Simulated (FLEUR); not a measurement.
Computed results, one entry a study.

**Collinear magnetic orders of free-standing triangular Ni monolayer, spacing 2.629 A with FLEUR**

The cell holds 1 atom: 1 Ni. Cell: a = 2.629 Å, b = 2.629 Å, c = 14.000 Å, α = 90.0°, β = 90.0°, γ = 120.0°. model lattice. Vacuum lies along c.

```
Ni
1.0
     2.62900    0.00000    0.00000
    -1.31450    2.27678    0.00000
     0.00000    0.00000   14.00000
Ni
1
Direct
  0.00000 0.00000 0.50000
```

| Item | Value |
| --- | --- |
| method | LDA (VWN); all-electron FLAPW film, Dirac cores, scalar-relativistic bands (and 1 further level or step) |
| program | FLEUR MaX-R8.1 |
| settings of one run | kmax 3.6 1/bohr, gmax 10.8 1/bohr, muffin tin radii Ni: 2.36 bohr, lmax Ni: [8, 6], hist occupations, smearing width 0.05 eV, mixer Anderson, mixing 0.03, max iterations 120, stop 2.00e-5 me/bohr³, film mode on, collinear spin, 12×12×1 k-mesh, mesh matched on, starting moments 1 μB |
| cost | 4 runs, 98 s in all on 2 MPI ranks of Arm Neoverse V1, shared host (the runs of this entry) |
| notes | The run is spin-polarised, with a total moment of 0.85 μB a cell. This is the lowest of 3 finished starts, no proof of the ground state. |
| lowest state found | ferromagnetic (initial ferro +) |
| largest site spin moment | 0.900 μB |
| next finished state | antiferromagnetic, 91.9 meV a seeded atom higher |
| energy gained by spin polarisation | 125 meV a seeded atom |
| orbital moment on the atom of largest spin, along its spin (spin–orbit run) | 0.105 μB |

The lowest state found is ferromagnetic, reached from the start ferro +, with moments up to 0.900 μB. The next finished state costs 92 meV a seeded atom.

### GdIn: which magnetic order is lowest

Symmetry: P4/mmm, No. 123, tetragonal system. The conventional cell has a = 3.830 Å, b = 3.830 Å, c = 3.640 Å, α = 90.00°, β = 90.00°, γ = 90.00°. Nearest to Gd lie 8 In at 3.26 Å and 2 Gd at 3.64 Å. Nearest to In lie 8 Gd at 3.26 Å and 2 In at 3.64 Å. Farther neighbours are not listed.

```xyz
4
Lattice="7.6600 0.0000 0.0000 3.8300 3.8300 0.0000 0.0000 0.0000 3.6400" Properties=species:S:1:pos:R:3 pbc="T T T"
Gd    0.0000    0.0000    0.0000
Gd    3.8300    0.0000    0.0000
In    1.9150    1.9150    1.8200
In    5.7450    1.9150    1.8200
```

- method: PBE with U = 6 eV on Gd f; all-electron FLAPW, Dirac cores, scalar-relativistic bands (and 1 further level or step)
- program: FLEUR MaX-R8.1
- settings of one run: kmax 3.6 1/bohr, gmax 10.8 1/bohr, muffin tin radii Gd: 2.8, In: 2.8 bohr, lmax Gd: [10, 8], In: [10, 8], hist occupations, smearing width 0.05 eV, mixer Anderson, mixing 0.05, max iterations 130, stop 0.0001 me/bohr³, collinear spin, 3×6×6 k-mesh, double counting FLL, mesh matched on, seeded occupations whole cubic f orbitals, Hund's first rule, starting moments 7 -7 0 0 μB
- cost: 4 runs, 15 min in all on 2 MPI ranks of Arm Neoverse V1, shared host (the runs of this entry)
- notes: This is the lowest of 3 finished starts, no proof of the ground state.
- lowest state found: antiferromagnetic (initial antiferro q=(1/2,1/2,0) +-)
- largest site spin moment: 7.26 μB
- next finished state: ferromagnetic, 20.1 meV a seeded atom higher
- orbital moment on the atom of largest spin, along its spin (spin–orbit run): -0.0171 μB
- spin plus orbital moment: Gd 7.23 μB

The lowest state found is antiferromagnetic, reached from the start antiferro q=(1/2,1/2,0) +-, with moments up to 7.26 μB. The next finished state costs 20 meV a seeded atom.

[Logs and program files are shortened in this print: banners, set-up blocks, solver, clock and traceback lines can be left out without a mark of their own.]

[Logs are printed without paths, hosts, clocks, repeated set-up lines and the standing remarks that a program may print on its own settings, such as how far it seeks lower states.]

[Hosts, paths, dates, database ids (printed as entryN), source tags and the programs' standing remarks are cut or masked in the printed files.]

[Where a cell is said to come from a database of computed structures, the database is the Materials Project.]
